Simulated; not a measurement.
# Meshes and cutoff for the phonons of BaO (Fm-3m), part 2 of 4

How do the frequencies of BaO (Fm-3m) move with q mesh, k mesh and cutoff?

DFT LDA, scalar-relativistic, plane waves, PAW.

So far, highest frequency on the path or at a solved wavevector (cm⁻¹): step 3 (phonons on a q mesh) 405; step 4 (q mesh 2×2×2) 405. The relaxed cell has a = 5.434 Å (conventional setting).

The database entry behind the starting cell differs from later determinations by our own check (about 0.7 % short), so it need not match the best structure at ambient conditions.

## (6) Another q mesh, k-mesh 12×12×12, q mesh 6×6×6

The q mesh is changed to 6×6×6, to see how far the force constants must reach; the k mesh is 12×12×12, against 8×8×8 in the base run, so that the q mesh divides it.

input.yaml

```yaml
crystal:
  lattice:
    - [0.0, 2.7170090071, 2.7170090071]
    - [2.7170090071, 0.0, 2.7170090071]
    - [2.7170090071, 2.7170090071, 0.0]
  atoms:
    - { symbol: Ba, position: [0.0, 0.0, 0.0] }
    - { symbol: O, position: [0.5, 0.5, 0.5] }
kpoints:
  mp_grid: { grid: [12, 12, 12] }
hamiltonian:
  xc: lda
scf:
  occupations: { method: fixed }
output:
  eigenvalues: true
phonons:
  method: dfpt
  qmesh: [6, 6, 6]
  temperatures: { t_max: 1000, t_step: 50 }
  qpath:
    path:
      - [[0.0, 0.0, 0.0], [0.5, 0.0, 0.5], [0.625, 0.25, 0.625]]
      - [[0.375, 0.375, 0.75], [0.0, 0.0, 0.0], [0.5, 0.5, 0.5], [0.5, 0.25, 0.75], [0.5, 0.0, 0.5]]
    npoints: 10
  non_analytic_term:
    high_frequency_dielectric_tensor: [[4.2809, 0.0, 0.0], [0.0, 4.2809, 0.0], [0.0, 0.0, 4.2809]]
    born_effective_charges:
      - { species: Ba, tensor: [[2.7982, 0.0, 0.0], [0.0, 2.7982, 0.0], [0.0, 0.0, 2.7982]] }
      - { species: O, tensor: [[-2.7982, 0.0, 0.0], [0.0, -2.7982, 0.0], [0.0, 0.0, -2.7982]] }
    source: "zone-centre run at this cell"
```

On the command line:

```console
$ dft run input.yaml --threads 4 --pin off --max-ram 7168MiB --backend cpu --events-out ev --progress --plain --runs-dir out
```

Numbers of over 12 decimals in the logs are rounded to 6 here.

The log of the run:

```text
[...]
Crystal: 2 atoms, lattice volume = 40.115 Å³
Basis set: ecut = 420 eV, 749 PW (Γ), exchange–correlation on 54×54×54 points (8 copies of the dense FFT grid, shifted against one another)
Bands: 12, of which v1, the nominal top of the filled ones, is band 8 counted from 1 (7 counted from 0)
Symmetry: 48 space group operations
k-points: 72 of 1728
[...]
k-point 71: bands = [... 4 lower, -1.1424, 7.3782, 8.7447, 8.7447, 13.3937, 13.3937, 16.1633, 18.4343]
[...]
ASR residual: 7.918e-5 → 0.000e0 eV/Å²; symmetrization residual: 2.569e-7 eV/Å²
  ASR residual per site (eV/Å²): 4.46e-6 7.92e-5
  Γ frequencies (cm⁻¹): 0.00 0.00 0.00 85.98 85.98 85.98
--- Phonons (arbitrary-q DFPT): 16 irreducible q on the 6×6×6 mesh ---
[...]
interpolated dispersion: 63 rows × 6 modes
[...]
[key lines of the parts left out:]
SCF converged after 8 iterations
Free energy (F): -6337.601588 eV
Fermi energy:    9.014979 eV
```

The job ended after 9.6 min (4 threads of Arm Neoverse V1, shared host; peak memory 2.2 GiB).

Frequencies (cm⁻¹) solved at each irreducible wavevector; negative means imaginary. Frequencies by wavevector, by row:

```
q in reciprocal lattice units  star  mode 1  mode 2  mode 3  mode 4  mode 5  mode 6
                        0 0 0     1       0       0       0      86      86      86
                   0 0 0.1667     8      36      36    77.8   135.6   135.6   401.9
                   0 0 0.3333     8    55.1    55.1   138.5   198.3   198.3   394.3
                     0 0 -0.5     4    61.9    61.9   162.5   221.5   221.5   389.5
              0 0.1667 0.1667     6    42.5    42.5    88.2   117.4   117.4   376.7
              0 0.1667 0.3333    24    61.3    64.9   121.5   158.1   175.3   357.8
                0 0.1667 -0.5    24    68.4    80.7   150.1   200.8   205.7   351.9
             0 0.1667 -0.3333    24    61.8    83.1   144.2   184.2   211.3   363.3
             0 0.1667 -0.1667    12    46.9    63.4     113   142.8   184.6   384.1
              0 0.3333 0.3333     6      69      69   128.7   128.9   128.9   277.5
                0 0.3333 -0.5    24    77.1    94.9   132.5     149   164.3   239.2
             0 0.3333 -0.3333    12    73.8   116.8   128.6   166.4   190.1   299.2
                  0 -0.5 -0.5     3    72.2    72.2   118.1   118.1   131.6   155.2
           0.1667 0.3333 -0.5    24    73.4    89.9   132.6   153.2   192.3     317
        0.1667 0.3333 -0.3333    24    81.8   104.3   134.5   175.5     182   299.2
          0.1667 -0.5 -0.3333    12    94.7    99.8   126.7   142.1   158.5   239.5
```

The mean frequency is 158.1 cm⁻¹, +0.0 cm⁻¹ against the base run, whose k mesh differs too.

## (7) Side by side

Times are for 4 threads of Arm Neoverse V1, shared host. The series side by side:

```
no.  q mesh    k-mesh  mean frequency (cm⁻¹)  zero-point energy per atom (meV)  lowest frequency on the path (cm⁻¹)     time  memory (GiB)
  1   2×2×2     8×8×8                  157.5                              29.3                                    0     11 s          0.39
  2   3×3×3     9×9×9                  157.7                             29.33                                    0     38 s          0.73
  3   6×6×6  12×12×12                  158.1                              29.4                                    0  9.6 min           2.2
```

The runs together. Table of phonon density of states by wavenumber; read off at these points; values in 1/cm⁻¹/cell:

```
wavenumber (cm⁻¹)  2×2×2, 8×8×8  3×3×3, 9×9×9  6×6×6, 12×12×12
                2        1.0e-5        2.0e-5           1.0e-5
               12        1.4e-4        5.4e-4           3.1e-4
               22        8.8e-4       0.00187          0.00133
               38       0.00519       0.00633          0.00567
               48        0.0129        0.0126           0.0123
               58        0.0278        0.0243           0.0249
               68        0.0482        0.0439           0.0447
               72        0.0510        0.0448           0.0488
               78        0.0473        0.0487           0.0514
               92        0.0226        0.0251           0.0247
              102        0.0202        0.0204           0.0196
              112        0.0149        0.0175           0.0163
              122        0.0182        0.0195           0.0192
              132        0.0603        0.0575           0.0628
              142        0.0242        0.0380           0.0326
              158        0.0240        0.0308           0.0334
              168        0.0426        0.0273           0.0306
              178        0.0289        0.0257           0.0242
              188        0.0264        0.0233           0.0235
              198        0.0251        0.0235           0.0244
              212        0.0253        0.0133           0.0155
              222        0.0044       0.00857          0.00203
              232       0.00307       0.00191          0.00165
              242       0.00324       0.00224          0.00204
              252       0.00349       0.00285          0.00261
              268       0.00379       0.00405          0.00435
              278       0.00401       0.00423          0.00442
              288       0.00426       0.00431          0.00468
              298       0.00446       0.00446          0.00497
              308       0.00473       0.00472          0.00526
              318       0.00498       0.00492           0.0056
              332       0.00541       0.00542          0.00619
              342       0.00578       0.00582          0.00662
              352       0.00609       0.00629          0.00712
              362       0.00659       0.00693          0.00767
              372       0.00703       0.00786          0.00823
              388       0.00787        0.0104          0.00881
              398       0.00442       0.00576          0.00516
              408             0             0                0
```

The runs together, line C_V. The C_V by temperature; values in J/mol-atom/K:

```
temperature (K)  2×2×2, 8×8×8  3×3×3, 9×9×9  6×6×6, 12×12×12
              0             0             0                0
             50          8.76          8.88             8.83
            100          16.7          16.7             16.7
            150          20.3          20.2             20.2
            200            22          22.0             22.0
            250          22.9          22.9             22.9
            300          23.5          23.5             23.5
            350          23.9          23.9             23.9
            400          24.1          24.1             24.1
            450          24.3          24.3             24.3
            500          24.4          24.4             24.4
            550          24.5          24.5             24.5
            600          24.6          24.6             24.6
            650          24.6          24.6             24.6
            700          24.7          24.7             24.7
            750          24.7          24.7             24.7
            800          24.7          24.7             24.7
            850          24.8          24.7             24.7
            900          24.8          24.8             24.8
            950          24.8          24.8             24.8
           1000          24.8          24.8             24.8
```

## (8) Another k mesh, k-mesh 2×2×2, q mesh 2×2×2

The k mesh is changed to 2×2×2 on a small fixed q mesh, to find the coarsest that serves.

input.yaml, the sections that differ from step 6:

```yaml
kpoints:
  mp_grid: { grid: [2, 2, 2] }
phonons:
  method: dfpt
  dielectric: true
  rigid_motions: translations
  qmesh: [2, 2, 2]
  temperatures: { t_max: 1000, t_step: 50 }
  qpath:
    path:
      - [[0.0, 0.0, 0.0], [0.5, 0.0, 0.5], [0.625, 0.25, 0.625]]
      - [[0.375, 0.375, 0.75], [0.0, 0.0, 0.0], [0.5, 0.5, 0.5], [0.5, 0.25, 0.75], [0.5, 0.0, 0.5]]
    npoints: 10
# crystal, hamiltonian, scf, output: as in step 6
```

The log of the run:

```text
[...]
Crystal: 2 atoms, lattice volume = 40.115 Å³
Basis set: ecut = 420 eV, 749 PW (Γ), exchange–correlation on 54×54×54 points (8 copies of the dense FFT grid, shifted against one another)
Bands: 12, of which v1, the nominal top of the filled ones, is band 8 counted from 1 (7 counted from 0)
Symmetry: 48 space group operations
k-points: 4 of 8 (irreducible under 8 space group operations)
[...]
SCF iter   1: F=—  HF=-6337.537836 eV  |F-HF|=—  |Δ(HF+E_count)|=         —  Δρ=7.92e-3  dr2=2.38e-2  ethr=1.77e-3  ⟨swp⟩=5.8  Hψ=278  notcnv=0  defer=4
[...]
SCF iter   8: F=-6337.531719 eV  HF=-6337.531719 eV  |F-HF|=6.46e-11  |Δ(HF+E_count)|=  6.49e-10  Δρ=3.93e-7  dr2=7.00e-11  ethr=1.00e-12  ⟨swp⟩=7.5  Hψ=348  notcnv=0
SCF 1 converged in 8 iterations: F = -6337.531719 eV  dr2 = 7.00e-11
[...]
DFPT response loops at Γ: preconditioner auto → none (the input reference at scf.mixing.eps_inf says where Resta's filter doesn't serve); β = 0.50; Broyden in place of MSR1
── the response to a field inside a basis, on 6×6×6 k-points: an SCF that follows is theirs, and a resumed run solves both again ──
Bands: 9, of which v1, the nominal top of the filled ones, is band 8 counted from 1 (7 counted from 0)
k-points: 28 of 216 (irreducible under 12 space group operations)
[...]
Eigensolver: Dense (28 Hₖ)
SCF iter   1: F=—  HF=-6337.612567 eV  |F-HF|=—  |Δ(HF+E_count)|=         —  Δρ=6.17e-3  dr2=1.80e-2  ethr=1.00e-1
[...]
SCF iter   5: F=-6337.608785 eV  HF=-6337.608785 eV  |F-HF|=1.30e-9  |Δ(HF+E_count)|=   6.21e-7  Δρ=5.72e-6  dr2=4.15e-9  ethr=1.96e-8
SCF 1 converged in 5 iterations: F = -6337.608785 eV  dr2 = 4.15e-9
[...]
WARN: field response: ε∞ stands inside a basis, on 6×6×6 points; the force constants stand on the 2×2×2 k-mesh, whose period is 8.37 times the interband length at k = (0.0000, 0.0000, 0.0000), direct gap 4.142 eV, under 14: take them and everything formed from them as unconverged, and compare with a denser kpoints.mp_grid
[...]
SCF converged after 8 iterations
Free energy (F): -6337.531719 eV
[...]
Internal energy: -6337.531719 eV  (E = F + TS)
E sigma→0 (E₀):  -6337.531719 eV
Fermi energy:    9.118598 eV
[...]
--- Band table (eV) ---
  k-point 0: bands = [... 4 lower, -1.1066, 8.4815, 8.4815, 8.4815, 12.6233, 13.6377, 13.6377, 13.6377]
  k-point 1: bands = [... 4 lower, -1.2433, 6.7841, 7.3220, 7.3220, 13.9672, 16.3180, 16.3785, 16.3785]
  k-point 2: bands = [... 4 lower, -1.8227, 8.7940, 8.7940, 9.1186, 10.6924, 15.2525, 17.4360, 18.2646]
  k-point 3: bands = [... 4 lower, -1.8227, 8.7940, 8.7940, 9.1186, 10.6924, 15.2525, 17.4360, 18.2646]
--- Phonons (Γ-DFPT): 2 representative perturbations + reference, on 4 of 8 k-points (Σ response iterations 6) ---
  k mesh reduced under 8 symmetry operations, with k and −k counted as one. Each operation leaves every solved perturbation unchanged. A smaller set is not considered because the run solves the response to a homogeneous field
  ASR residual: 4.362e-4 → 0.000e0 eV/Å²; symmetrization residual: 2.852e-6 eV/Å²
  ASR residual per site (eV/Å²): 4.80e-5 4.36e-4
  Γ frequencies (cm⁻¹): -314.84 -314.84 -314.84 0.00 0.00 0.00
  ε∞ (high-frequency dielectric tensor):
        4.283041    -0.000000    -0.000000
       -0.000000     4.283041     0.000000
       -0.000000     0.000000     4.283041
  softest optical mode at Γ: -314.84 cm⁻¹; the repairs (sum rule, projections) moved no ω² at Γ by more than (2.78 cm⁻¹)²
  Born effective charges Z* (e; rows j = field, columns β = displacement):
    site 0:
         2.79762    0.00000   -0.00000
         0.00000    2.79762   -0.00000
        -0.00000   -0.00000    2.79762
    site 1:
        -2.79762   -0.00000    0.00000
        -0.00000   -2.79762    0.00000
         0.00000    0.00000   -2.79762
  Z* charge neutrality: 2.088e-3 e pre-enforcement
  solved inside a basis spanned on kpoints, on 6×6×6 k-points, its susceptibility summed on 8×8×8: ε∞ is read to err by 1.2e-2, Z* by 5.2e-2 e (field_mesh: kpoints solves on kpoints); Z* is corrected for what the basis lacks
  optical modes at Γ without the LO–TO term, one row a degenerate level:
      ω (cm⁻¹)  modes    IR ((D/Å)²/amu)
       -314.84      3            37.8032
  optical modes at Γ + LO–TO along q̂ = [1.0000, 0.0000, 0.0000]:
      ω (cm⁻¹)  modes    IR ((D/Å)²/amu)
       -314.84      2            25.2021
        239.38      1            12.6011
  optical modes at Γ + LO–TO along q̂ = [0.0000, 1.0000, 0.0000]:
      ω (cm⁻¹)  modes    IR ((D/Å)²/amu)
       -314.84      2            25.2021
        239.38      1            12.6011
  optical modes at Γ + LO–TO along q̂ = [0.0000, 0.0000, 1.0000]:
      ω (cm⁻¹)  modes    IR ((D/Å)²/amu)
       -314.84      2            25.2021
        239.38      1            12.6011
--- Phonons (arbitrary-q DFPT): 3 irreducible q on the 2×2×2 mesh ---
[...]
interpolated dispersion: 63 rows × 6 modes
[...]
zero-point energy: 0.034349 eV/cell   skipped modes (ω ≤ 0): 496, of them read as no rigid motion or as one in doubt: 493 (1.893e0 modes/cell left out, lowest -326.39 cm⁻¹)   left out of the sums: 3.16e-1 of the cell's modes: C_V's classical limit lies that fraction below 3 k_B per atom; for a crystal, a wire or a layer, F and S can be off by more, and a phonons.interpolated_qmesh denser along its periods is the remedy for the sampling
```

Elapsed: 8.1 s, on 4 threads; peak memory 0.31 GiB.

The run finished; it serves as a test, and its numbers are not taken as the result.

## (9) Another k mesh, k-mesh 4×4×4, q mesh 2×2×2

The k mesh is changed to 4×4×4 on a small fixed q mesh, to find the coarsest that serves.

input.yaml: that of step 8 with these lines changed.

```diff
@@ -9,3 +9,3 @@
 kpoints:
-  mp_grid: { grid: [2, 2, 2] }
+  mp_grid: { grid: [4, 4, 4] }
 hamiltonian:
```

The log of the run:

```text
[...]
Crystal: 2 atoms, lattice volume = 40.115 Å³
Basis set: ecut = 420 eV, 749 PW (Γ), exchange–correlation on 54×54×54 points (8 copies of the dense FFT grid, shifted against one another)
Bands: 12, of which v1, the nominal top of the filled ones, is band 8 counted from 1 (7 counted from 0)
Symmetry: 48 space group operations
k-points: 13 of 64 (irreducible under 8 space group operations, time reversal used)
[...]
SCF iter   1: F=—  HF=-6337.617687 eV  |F-HF|=—  |Δ(HF+E_count)|=         —  Δρ=1.38e-2  dr2=8.18e-2  ethr=1.77e-3  ⟨swp⟩=4.8  Hψ=913  notcnv=0  defer=20
[...]
SCF iter   8: F=-6337.598495 eV  HF=-6337.598495 eV  |F-HF|=1.36e-11  |Δ(HF+E_count)|=  1.28e-10  Δρ=1.85e-7  dr2=1.44e-11  ethr=1.00e-12  ⟨swp⟩=9.2  Hψ=1249  notcnv=0
SCF 1 converged in 8 iterations: F = -6337.598495 eV  dr2 = 1.44e-11
[...]
Bands: 9, of which v1, the nominal top of the filled ones, is band 8 counted from 1 (7 counted from 0)
k-points: 28 of 216 (irreducible under 12 space group operations)
[...]
Eigensolver: Dense (28 Hₖ)
SCF iter   1: F=—  HF=-6337.606018 eV  |F-HF|=—  |Δ(HF+E_count)|=         —  Δρ=5.81e-4  dr2=4.56e-5  ethr=1.00e-1
[...]
SCF iter   5: F=-6337.606006 eV  HF=-6337.606006 eV  |F-HF|=2.81e-10  |Δ(HF+E_count)|=   1.17e-8  Δρ=3.32e-6  dr2=1.33e-9  ethr=1.71e-9
SCF 1 converged in 5 iterations: F = -6337.606006 eV  dr2 = 1.33e-9
[...]
SCF converged after 8 iterations
Free energy (F): -6337.598495 eV
[...]
Internal energy: -6337.598495 eV  (E = F + TS)
E sigma→0 (E₀):  -6337.598495 eV
Fermi energy:    9.020711 eV
[...]
--- Band table (eV; the first three rows and the last of 13) ---
  k-point 0: bands = [... 4 lower, -1.0849, 8.3776, 8.3776, 8.3776, 12.6129, 13.6467, 13.6467, 13.6467]
  k-point 1: bands = [... 4 lower, -1.1541, 7.4099, 7.7481, 7.7481, 13.2388, 14.7045, 14.7045, 14.8930]
  k-point 2: bands = [... 4 lower, -1.2200, 6.7159, 7.2340, 7.2340, 13.9255, 16.3285, 16.3704, 16.3704]
  k-point 12: bands = [... 4 lower, -1.1424, 7.3835, 8.7502, 8.7502, 13.3941, 13.3941, 16.1641, 18.4354]
[...]
ASR residual: 2.023e-4 → 0.000e0 eV/Å²; symmetrization residual: 3.812e-7 eV/Å²
  ASR residual per site (eV/Å²): 7.36e-7 2.02e-4
  Γ frequencies (cm⁻¹): 0.00 0.00 0.00 67.42 67.42 67.42
  ε∞ (high-frequency dielectric tensor):
        4.282626     0.000000     0.000000
        0.000000     4.282626     0.000000
        0.000000     0.000000     4.282626
  ε⁰ (static dielectric tensor: ions relaxed, cell fixed):
      151.692362     0.000000    -0.000000
        0.000000   151.692362     0.000000
       -0.000000     0.000000   151.692362
  ε⁰ − ε∞ (ionic part):
      147.409736     0.000000    -0.000000
        0.000000   147.409736     0.000000
       -0.000000     0.000000   147.409736
[...]
Born effective charges Z* (e; rows j = field, columns β = displacement):
    site 0:
         2.79761    0.00000   -0.00000
         0.00000    2.79761   -0.00000
        -0.00000    0.00000    2.79761
    site 1:
        -2.79761   -0.00000    0.00000
        -0.00000   -2.79761    0.00000
         0.00000   -0.00000   -2.79761
  Z* charge neutrality: 2.905e-3 e pre-enforcement
[...]
optical modes at Γ without the LO–TO term, one row a degenerate level:
      ω (cm⁻¹)  modes    IR ((D/Å)²/amu)
         67.42      3            37.8029
  optical modes at Γ + LO–TO along q̂ = [1.0000, 0.0000, 0.0000]:
      ω (cm⁻¹)  modes    IR ((D/Å)²/amu)
         67.42      2            25.2019
        401.23      1            12.6010
  optical modes at Γ + LO–TO along q̂ = [0.0000, 1.0000, 0.0000]:
      ω (cm⁻¹)  modes    IR ((D/Å)²/amu)
         67.42      2            25.2019
        401.23      1            12.6010
  optical modes at Γ + LO–TO along q̂ = [0.0000, 0.0000, 1.0000]:
      ω (cm⁻¹)  modes    IR ((D/Å)²/amu)
         67.42      2            25.2019
        401.23      1            12.6010
--- Phonons (arbitrary-q DFPT): 3 irreducible q on the 2×2×2 mesh ---
[...]
interpolated dispersion: 63 rows × 6 modes
[...]
```

Elapsed: 7.6 s, on 4 threads; peak memory 0.32 GiB; 25 s of CPU time.

The run finished; it serves as a test, and its numbers are not taken as the result.

## (10) Another k mesh, k-mesh 6×6×6, q mesh 2×2×2

The k mesh is changed to 6×6×6 on a small fixed q mesh, to find the coarsest that serves.

input.yaml: that of step 9 with these lines changed.

```diff
@@ -9,3 +9,3 @@
 kpoints:
-  mp_grid: { grid: [4, 4, 4] }
+  mp_grid: { grid: [6, 6, 6] }
 hamiltonian:
```

The log of the run:

```text
[...]
Crystal: 2 atoms, lattice volume = 40.115 Å³
Basis set: ecut = 420 eV, 749 PW (Γ), exchange–correlation on 54×54×54 points (8 copies of the dense FFT grid, shifted against one another)
Bands: 12, of which v1, the nominal top of the filled ones, is band 8 counted from 1 (7 counted from 0)
Symmetry: 48 space group operations
k-points: 30 of 216 (irreducible under 8 space group operations, time reversal used)
[...]
optical modes at Γ + LO–TO along q̂ = [0.0000, 1.0000, 0.0000]:
      ω (cm⁻¹)  modes    IR ((D/Å)²/amu)
         85.11      2            25.2011
        404.57      1            12.6006
  optical modes at Γ + LO–TO along q̂ = [0.0000, 0.0000, 1.0000]:
      ω (cm⁻¹)  modes    IR ((D/Å)²/amu)
         85.11      2            25.2011
        404.57      1            12.6006
--- Phonons (arbitrary-q DFPT): 3 irreducible q on the 2×2×2 mesh ---
[...]
interpolated dispersion: 63 rows × 6 modes
[...]
[key lines of the parts left out:]
SCF converged after 8 iterations
Free energy (F): -6337.601635 eV
Fermi energy:    9.015299 eV
```

Run time: 12 s. Hardware: 4 threads; peak memory 0.37 GiB; 41 s of CPU time.

Frequencies (cm⁻¹) solved at each irreducible wavevector; negative means imaginary. Frequencies by wavevector, by row:

```
q in reciprocal lattice units  star  mode 1  mode 2  mode 3  mode 4  mode 5  mode 6
                        0 0 0     1       0       0       0    85.1    85.1    85.1
                     0 0 -0.5     4    61.9    61.9   162.5   221.6   221.6   389.5
                  0 -0.5 -0.5     3    71.9    71.9   117.6   117.6   131.5   154.7
```

The highest optical mode at the zone centre (no LO-TO term) is 85.1 cm⁻¹, -0.8 cm⁻¹ against the base run.

[end of part 2 of 4]

[Logs are printed without paths, hosts, clocks, repeated set-up lines and the standing remarks that a program may print on its own settings, such as how far it seeks lower states.]

[Hosts, paths, dates, database ids (printed as entryN), source tags and the programs' standing remarks are cut or masked in the printed files.]
